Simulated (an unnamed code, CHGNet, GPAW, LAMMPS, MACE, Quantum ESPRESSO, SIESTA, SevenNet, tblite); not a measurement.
## Quantum ESPRESSO on glassy 43SiO2-29B2O3-14K2O-14Al2O3 (mol %) (81 atoms): settings against a plane-wave reference

How near does Quantum ESPRESSO come to plane waves for glassy 43SiO2-29B2O3-14K2O-14Al2O3 (mol %) (81 atoms)?

Program: Quantum ESPRESSO 7.5. Level of theory: the method is named at each step. Results are calculated unless marked as measured.

## (1) Set-up

The cell holds 81 atoms: 9 Si, 12 B, 6 K, 6 Al and 48 O. Cell: a = 10.280 Å, b = 10.280 Å, c = 10.280 Å, α = 90.0°, β = 90.0°, γ = 90.0°. 81 atoms (9 Si, 12 B, 6 K, 6 Al, 48 O) placed at random at 2.31 g/cm³, melted at 3000 K for 20 ps at fixed volume with the Buckingham and Coulomb pair potential of Guillot and Sator (Geochim. Cosmochim. Acta 71, 1249 (2007)) with the boron terms of Wang et al. (J. Non-Cryst. Solids 498, 294 (2018)). Quenched from 3000 K to 300 K at 10 K/ps and fixed volume, held 10 ps at zero pressure.

The yardstick, on the same geometry:

| Quantity | Value |
| --- | --- |
| method | Kohn-Sham DFT, PBE, PAW, plane waves (unnamed code); cutoff 420 eV, Γ point, fermi-dirac smearing of 0.05 eV; PAW set soft_2 |
| r.m.s. force component | 1.079 eV/Å |
| longest force | 4.284 eV/Å |
| pressure | 0.6562 GPa |
| gap (highest filled to lowest empty level) | 2.842 eV |
| SCF cycles | 9 |
| time | 13 s on 4 threads of Arm Neoverse V1, shared host |
| CPU time | 49 s |

## (2) PBE, sssp-1.3.0-efficiency, 60/480 Ry

Method: Kohn-Sham DFT, PBE, SSSP efficiency 1.3.0 pseudopotentials, plane waves.

Contents of pw.in:

```
&control
  calculation = 'scf'
  pseudo_dir = './pseudo'
  outdir = './tmp'
  disk_io = 'none'
  tprnfor = .true.
  tstress = .true.
/
&system
  ibrav = 0
  nat = 81
  ntyp = 5
  ecutwfc = 60
  ecutrho = 480
  nosym = .true.
  occupations = 'smearing'
  smearing = 'fd'
  degauss = 0.003675
/
&electrons
  conv_thr = 4.0e-07
  electron_maxstep = 100
  mixing_beta = 0.4
  mixing_mode = 'plain'
  diagonalization = 'david'
/
ATOMIC_SPECIES
Si 28.085 Si.upf
B 10.810 B.upf
K 39.098 K.upf
Al 26.982 Al.upf
O 15.999 O.upf
CELL_PARAMETERS angstrom
10.27958 0.00000 0.00000
0.00000 10.27958 0.00000
0.00000 0.00000 10.27958
ATOMIC_POSITIONS crystal
Si 0.86404 0.04384 0.71813
Si 0.83892 0.44414 0.37712
Si 0.51907 0.11788 0.54162
Si 0.47589 0.16146 0.82876
Si 0.99175 0.01543 0.99068
Si 0.70509 0.68941 0.00427
Si 0.27722 0.37562 0.89751
Si 0.55374 0.19303 0.11516
Si 0.62319 0.83684 0.25134
B 0.28459 0.65288 0.57488
B 0.37149 0.89097 0.58011
B 0.97500 0.73593 0.94889
B 0.38534 0.99549 0.18907
B 0.26174 0.24202 0.50216
B 0.71202 0.68231 0.44331
B 0.15730 0.19895 0.07103
B 0.77944 0.20044 0.48884
B 0.02497 0.88653 0.54003
B 0.97241 0.66008 0.64678
B 0.33831 0.93138 0.92301
B 0.65998 0.44398 0.14538
K 0.05485 0.68864 0.24746
K 0.34214 0.65496 0.18646
K 0.73058 0.40229 0.78094
K 0.35948 0.42314 0.28030
K 0.50690 0.48581 0.56933
K 0.91172 0.38504 0.96377
Al 0.72631 0.77322 0.72958
Al 0.17782 0.01835 0.40213
Al 0.23211 0.65760 0.85032
Al 0.13389 0.45655 0.65288
Al 0.80843 0.05700 0.25321
Al 0.02551 0.23658 0.33508
O 0.48862 0.91599 0.24768
O 0.86553 0.68997 0.00754
O 0.38886 0.29380 0.82189
O 0.75677 0.42659 0.24086
O 0.56385 0.16916 0.95926
O 0.08127 0.65409 0.92727
O 0.69298 0.71465 0.57381
O 0.56391 0.34998 0.13230
O 0.38528 0.18552 0.48545
O 0.42767 0.13182 0.17552
O 0.31436 0.52104 0.92973
O 0.15856 0.18851 0.43390
O 0.90711 0.03265 0.11826
O 0.75176 0.93617 0.73932
O 0.91053 0.09325 0.86666
O 0.24758 0.35658 0.56961
O 0.98713 0.40144 0.35156
O 0.62003 0.70109 0.34377
O 0.77099 0.34436 0.47555
O 0.37549 0.75603 0.59214
O 0.08578 0.22363 0.18081
O 0.82635 0.16905 0.61745
O 0.25385 0.94375 0.53874
[... 21 atom lines left out ...]
O 0.38003 0.03584 0.84400
O 0.54664 0.17296 0.68977
O 0.65498 0.79777 0.10529
O 0.03049 0.75368 0.56504
K_POINTS gamma
```

The run is started by

```sh
> OMP_NUM_THREADS=1 mpirun -np 4 pw.x -in pw.in > output.txt
```

Log:

```text
Program PWSCF
     gamma-point specific algorithms are used
     one sub-group per band group will be used
     scalapack distributed-memory algorithm (size of sub-group:  2*  2 procs)
     Parallelization info
     sticks:   dense  smooth     PW     G-vecs:    dense   smooth      PW
     Min        3601    1799    446               325463   115164   14382
     Max        3604    1802    448               325468   115170   14392
     Sum       14409    7201   1789              1301863   460663   57555
     bravais-lattice index     =            0
     lattice parameter (alat)  =      19.4256  a.u.
     unit-cell volume          =    7330.3163 (a.u.)^3
     number of atoms/cell      =           81
     number of atomic types    =            5
     number of electrons       =       432.00
     number of Kohn-Sham states=          259
     kinetic-energy cutoff     =      60.0000  Ry
     charge density cutoff     =     480.0000  Ry
     scf convergence threshold =      4.0E-07
     mixing beta               =       0.4000
     number of iterations used =            8  plain     mixing
     Exchange-correlation= SLA  PW   PBX  PBC
                           (   1   4   3   4   0   0   0)
     crystal axes: (cart. coord. in units of alat)
               a(1) = (   1.000000   0.000000   0.000000 )
               a(2) = (   0.000000   1.000000   0.000000 )
               a(3) = (   0.000000   0.000000   1.000000 )
     reciprocal axes: (cart. coord. in units 2 pi/alat)
               b(1) = (  1.000000  0.000000  0.000000 )
               b(2) = (  0.000000  1.000000  0.000000 )
               b(3) = (  0.000000  0.000000  1.000000 )
     PseudoPot. # 1 for Si:
     Pseudo is Ultrasoft + core correction, Zval =  4.0
     PseudoPot. # 2 for B :
     Pseudo is Ultrasoft + core correction, Zval =  3.0
     PseudoPot. # 3 for K :
     Pseudo is Projector augmented-wave + core cor, Zval =  9.0
     PseudoPot. # 4 for Al:
     Pseudo is Projector augmented-wave + core cor, Zval =  3.0
     PseudoPot. # 5 for O :
     Pseudo is Projector augmented-wave + core cor, Zval =  6.0
     atomic species   valence    mass     pseudopotential
     Si                4.00    28.08500     Si( 1.00)
     B                 3.00    10.81000     B ( 1.00)
     K                 9.00    39.09800     K ( 1.00)
     Al                3.00    26.98200     Al( 1.00)
     O                 6.00    15.99900     O ( 1.00)
     No symmetry found
   Cartesian axes
     number of k points=     1  Fermi-Dirac smearing, width (Ry)=  0.0037
                       cart. coord. in units 2pi/alat
        k(    1) = (   0.0000000   0.0000000   0.0000000), wk =   2.0000000
     Dense  grid:   650932 G-vectors     FFT dimensions: ( 135, 135, 135)
     Smooth grid:   230332 G-vectors     FFT dimensions: (  96,  96,  96)
     Initial potential from superposition of free atoms
     starting charge     431.8648, renormalised to     432.0000
     Starting wfcs are  348 randomized atomic wfcs
     Self-consistent Calculation
     iteration #  1     ecut=    60.00 Ry     beta= 0.40
     total energy              =   -3097.99799361 Ry
     estimated scf accuracy    <      18.57018814 Ry
     iteration #  2     ecut=    60.00 Ry     beta= 0.40
     total energy              =   -3102.15600513 Ry
     estimated scf accuracy    <       0.76542406 Ry
     iteration #  3     ecut=    60.00 Ry     beta= 0.40
     total energy              =   -3102.17556951 Ry
     estimated scf accuracy    <       0.31444758 Ry
     iteration #  4     ecut=    60.00 Ry     beta= 0.40
     total energy              =   -3102.21361746 Ry
     estimated scf accuracy    <       0.05216770 Ry
     iteration #  5     ecut=    60.00 Ry     beta= 0.40
     total energy              =   -3102.21086228 Ry
     estimated scf accuracy    <       0.01565335 Ry
     iteration #  6     ecut=    60.00 Ry     beta= 0.40
     total energy              =   -3102.21266093 Ry
     estimated scf accuracy    <       0.00134467 Ry
     iteration #  7     ecut=    60.00 Ry     beta= 0.40
     total energy              =   -3102.21317114 Ry
     estimated scf accuracy    <       0.00080149 Ry
     iteration #  8     ecut=    60.00 Ry     beta= 0.40
     total energy              =   -3102.21324044 Ry
     estimated scf accuracy    <       0.00006212 Ry
     iteration #  9     ecut=    60.00 Ry     beta= 0.40
     total energy              =   -3102.21327299 Ry
     estimated scf accuracy    <       0.00002174 Ry
     iteration # 10     ecut=    60.00 Ry     beta= 0.40
     total energy              =   -3102.21327550 Ry
     estimated scf accuracy    <       0.00000144 Ry
     iteration # 11     ecut=    60.00 Ry     beta= 0.40
     total energy              =   -3102.21327621 Ry
     estimated scf accuracy    <       0.00000050 Ry
     iteration # 12     ecut=    60.00 Ry     beta= 0.40
     End of self-consistent calculation
          k = 0.0000 0.0000 0.0000 ( 28778 PWs)   bands (ev):
   -27.5619 -27.4764 -27.0313 -26.9510 -26.8045 -26.4867 -17.7059 -17.6112
   -17.0386 -17.0127 -16.7879 -16.7599 -16.6348 -16.5250 -16.4379 -16.2162
   -16.1509 -15.9751 -15.8972 -15.8054 -15.7141 -15.6178 -15.5538 -15.4473
   -15.3399 -15.2819 -15.2363 -15.1622 -15.1232 -14.9917 -14.9780 -14.9506
   -14.9325 -14.9116 -14.8260 -14.8087 -14.6595 -14.5700 -14.4996 -14.4158
   -14.2848 -14.2258 -14.1248 -14.0817 -14.0392 -13.8487 -13.7546 -13.7377
   -13.4635 -13.4503 -13.3519 -13.2667 -13.2435 -12.7523 -11.7954 -11.7820
   -11.0541 -10.8997 -10.8702 -10.7654 -10.5949 -10.4665 -10.3427 -10.3272
   -10.3175 -10.2824 -10.1762 -10.0320  -9.9471  -9.9263  -9.8731  -9.8494
    -7.0276  -6.4118  -6.0659  -5.8200  -5.4841  -5.4799  -5.2161  -5.0692
    -5.0366  -4.9652  -4.7457  -4.6093  -4.4579  -4.3669  -4.2945  -4.1489
    -4.0344  -3.9554  -3.7353  -3.6581  -3.5408  -3.4765  -3.4075  -3.2312
[...]
6.6396   7.5329   7.8586   8.2483   8.3576   8.5037   8.6179   8.7016
     8.7895   8.8942   8.9255   8.9608   9.0350   9.1578   9.2800   9.3075
     9.3631   9.3924   9.5932   9.6198   9.6647   9.7986   9.8302   9.9280
     9.9611   9.9946  10.1248  10.1611  10.2297  10.2900  10.4056  10.4988
    10.6206  10.6440  10.7229  10.7345  10.8503  10.8692  10.9288  10.9555
    11.0055  11.1016  11.1202
     the Fermi energy is     5.4199 ev
!    total energy              =   -3102.21327628 Ry
     estimated scf accuracy    <       0.00000004 Ry
     smearing contrib. (-TS)   =      -0.00000000 Ry
     internal energy E=F+TS    =   -3102.21327628 Ry
     The total energy is F=E-TS. E is the sum of the following terms:
     one-electron contribution =   -1096.25557562 Ry
     hartree contribution      =     771.96825168 Ry
     xc contribution           =    -538.51824608 Ry
     ewald contribution        =   -1242.88859248 Ry
     one-center paw contrib.   =    -996.51911377 Ry
     convergence has been achieved in  12 iterations
     Forces acting on atoms (cartesian axes, Ry/au):
     atom    1 type  1   force =     0.00276893   -0.02018506   -0.02891782
     atom    2 type  1   force =    -0.02396421    0.00135888   -0.00055144
     atom    3 type  1   force =    -0.01314681   -0.05049092    0.03322554
     atom    4 type  1   force =    -0.07943593   -0.04744729    0.05068071
     atom    5 type  1   force =    -0.07708895    0.02381804   -0.05965305
     atom    6 type  1   force =     0.01510026    0.05766410   -0.04263633
     atom    7 type  1   force =    -0.04515004   -0.04649556   -0.04892706
     atom    8 type  1   force =     0.10800214   -0.08218737    0.00840362
     atom    9 type  1   force =    -0.02977889    0.05102096    0.07153321
     atom   10 type  2   force =     0.02900261    0.08372881   -0.12875227
     atom   11 type  2   force =    -0.08211718    0.00770766   -0.10162193
     atom   12 type  2   force =     0.09004965    0.03365191   -0.06352288
[...]
atom   77 type  5   force =    -0.02996517    0.00764970    0.00225564
     atom   78 type  5   force =    -0.00303470   -0.01569266   -0.02642025
     atom   79 type  5   force =     0.03427483    0.01704911   -0.00045307
     atom   80 type  5   force =    -0.00186155   -0.05113871   -0.08384143
     atom   81 type  5   force =     0.01483802   -0.02994143   -0.02625419
     Total force =     0.663119     Total SCF correction =     0.000379
     Computing stress (Cartesian axis) and pressure
          total   stress  (Ry/bohr**3)                   (kbar)     P=        6.23
   0.00016096  -0.00001089   0.00001366           23.68       -1.60        2.01
  -0.00001089   0.00001889   0.00001863           -1.60        2.78        2.74
   0.00001366   0.00001863  -0.00005284            2.01        2.74       -7.77
     Message from routine punch:
     Nothing written, as per user request (disk_io='none')
```

Hardware: 4 MPI ranks of Arm Neoverse V1, shared host.

Banners, paths, timers and routine set-up lines are dropped from the logs unmarked, and long logs keep their key lines alone; longer cuts are marked.

Numbers from this run, and their distance from the reference:

| Quantity | Value |
| --- | --- |
| r.m.s. force component | 1.094 eV/Å |
| r.m.s. difference of force components | 40.08 meV/Å |
| longest difference of force vectors | 161.8 meV/Å |
| force difference over r.m.s. force | 3.714 % |
| slope of forces against the reference's | 1.013 |
| correlation of force components | 0.9994 |
| gap (highest filled to lowest empty level) | 2.846 eV |
| gap difference | 0.0036 eV |
| pressure | 0.623 GPa |
| pressure difference | -0.0332 GPa |

Length of the force difference by element (eV/Å):

| element | atoms | mean | most |
| --- | --- | --- | --- |
| Al | 6 | 0.050 | 0.084 |
| B | 12 | 0.013 | 0.022 |
| K | 6 | 0.0011 | 0.0019 |
| O | 48 | 0.080 | 0.16 |
| Si | 9 | 0.031 | 0.053 |

Levels nearest the highest filled one (eV from it): -1.07, -1.03, -0.94, -0.83, -0.79, -0.69, -0.63, -0.49, -0.39, -0.33, -0.10, 0.00, 2.85, 3.74, 4.06, 4.45, 4.56, 4.71, 4.82, 4.91, 5.00, 5.10, 5.13, 5.17.

Local excerpt of 9 atoms (numbers count through the whole input) about O48, picked at random; x, y, z are measured from there.

```csv
atom,x,y,z,distance (Å),bonds,Fx,Fy,Fz (eV/Å)
O48,0.00,0.00,0.00,0.00,3,0.07,0.40,-0.71
Si1,-0.48,-0.51,-1.53,1.68,4,0.07,-0.52,-0.74
Si5,0.83,-0.80,1.27,1.72,4,-1.98,0.61,-1.53
O69,2.24,0.03,1.27,2.57,2,0.77,0.69,0.55
O70,0.98,-2.31,0.74,2.62,2,-0.18,-0.70,0.56
O47,-1.63,-1.61,-1.31,2.64,2,-0.75,1.32,0.15
O46,-0.04,-0.62,2.59,2.66,2,1.00,-0.55,0.42
O76,0.69,-1.27,-2.35,2.76,2,1.20,-0.35,-0.47
O55,-0.87,0.78,-2.56,2.81,3,0.23,-0.22,1.17
```

Forces lie 3.7 % from the reference's.

## (3) Summary of results

* force difference from the reference: QE PBE, sssp-1.3.0-efficiency, 60/480 Ry, 3.7 %

What this shows: PBE on plane waves or a grid with other potentials, cutoffs or grids differs from the reference by 3.7 % (QE PBE, sssp-1.3.0-efficiency, 60/480 Ry) of the r.m.s. force; this holds the reference's own error, so differences of a few per cent don't tell which side is nearer the exact PBE result (QE's 60 Ry are 816 eV, against the reference's 420 eV). PBE gaps agree with the reference's 2.84 eV within 0.004 eV. The quench rate of 10 K/ps is many orders above laboratory rates, so the cell is likely richer in defects and strain than a real sample. The network of bonds at the start is that of the classical potential that made the cell, and needn't be the one that DFT or experiment would give. The reference's stress is far from hydrostatic: its diagonal is 2.4, 0.3, -0.7 GPa, compression counted positive. The electronic-structure runs sample only Γ, in a cell whose shortest periodic width is 10 Å.

[Also dropped from logs without a mark: logging warnings of Python, and SIESTA's first energy breakdown and zero terms.]

[Logs are printed without paths, hosts, clocks, repeated set-up lines and the standing remarks that a program may print on its own settings, such as how far it seeks lower states.]

[Hosts, paths, dates, database ids (printed as entryN), source tags and the programs' standing remarks are cut or masked in the printed files.]
